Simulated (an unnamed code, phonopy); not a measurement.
Records of electronic-structure calculations.

```xyz
2
Lattice="0.000 2.655 2.655 2.655 0.000 2.655 2.655 2.655 0.000" Properties=species:S:1:pos:R:3 pbc="T T T" subject="LiBr (Fm-3m): thermal expansion from first principles" method="DFT LDA, scalar-relativistic, plane waves, PAW" program="unnamed code and phonopy 4.10.0" settings_of_one_run="cutoff 487.2 eV, 8×8×8 k-mesh, fixed occupations, highest temperature 500 K, menu sort converge, 4×4×4 q-mesh" cost="9 runs, 15 min in all on 4 threads of Intel Xeon Platinum 8259CL at 2.50GHz (Skylake/Cascade Lake), shared host (the runs of this entry)" notes="The program’s warnings: thermal expansion settings." settings_of_these_figures="LDA, 487.2 eV, k 8×8×8, q 4×4×4" volume_expansion_coefficient_at_298_k="167.3 1e-6/K" c_p_at_298_k="26.11 J/mol-atom/K" entropy_at_298_k="37.00 J/mol-atom/K" isothermal_bulk_modulus_at_298_k="25.05 GPa" grueneisen_parameter_at_298_k="2.093" volume_at_298_k="19.60 Å³/atom" principal_linear_expansion_coefficients_at_298_k="55.78, 55.78, 55.78 1e-6/K"
Li    0.000    0.000    0.000
Br    2.655    2.655    2.655
```

[Logs are printed without paths, hosts, clocks, repeated set-up lines and the standing remarks that a program may print on its own settings, such as how far it seeks lower states.]

[Hosts, paths, dates, database ids (printed as entryN), source tags and the programs' standing remarks are cut or masked in the printed files.]

[A step with changed settings may run another functional than the one named; its input shows which.]
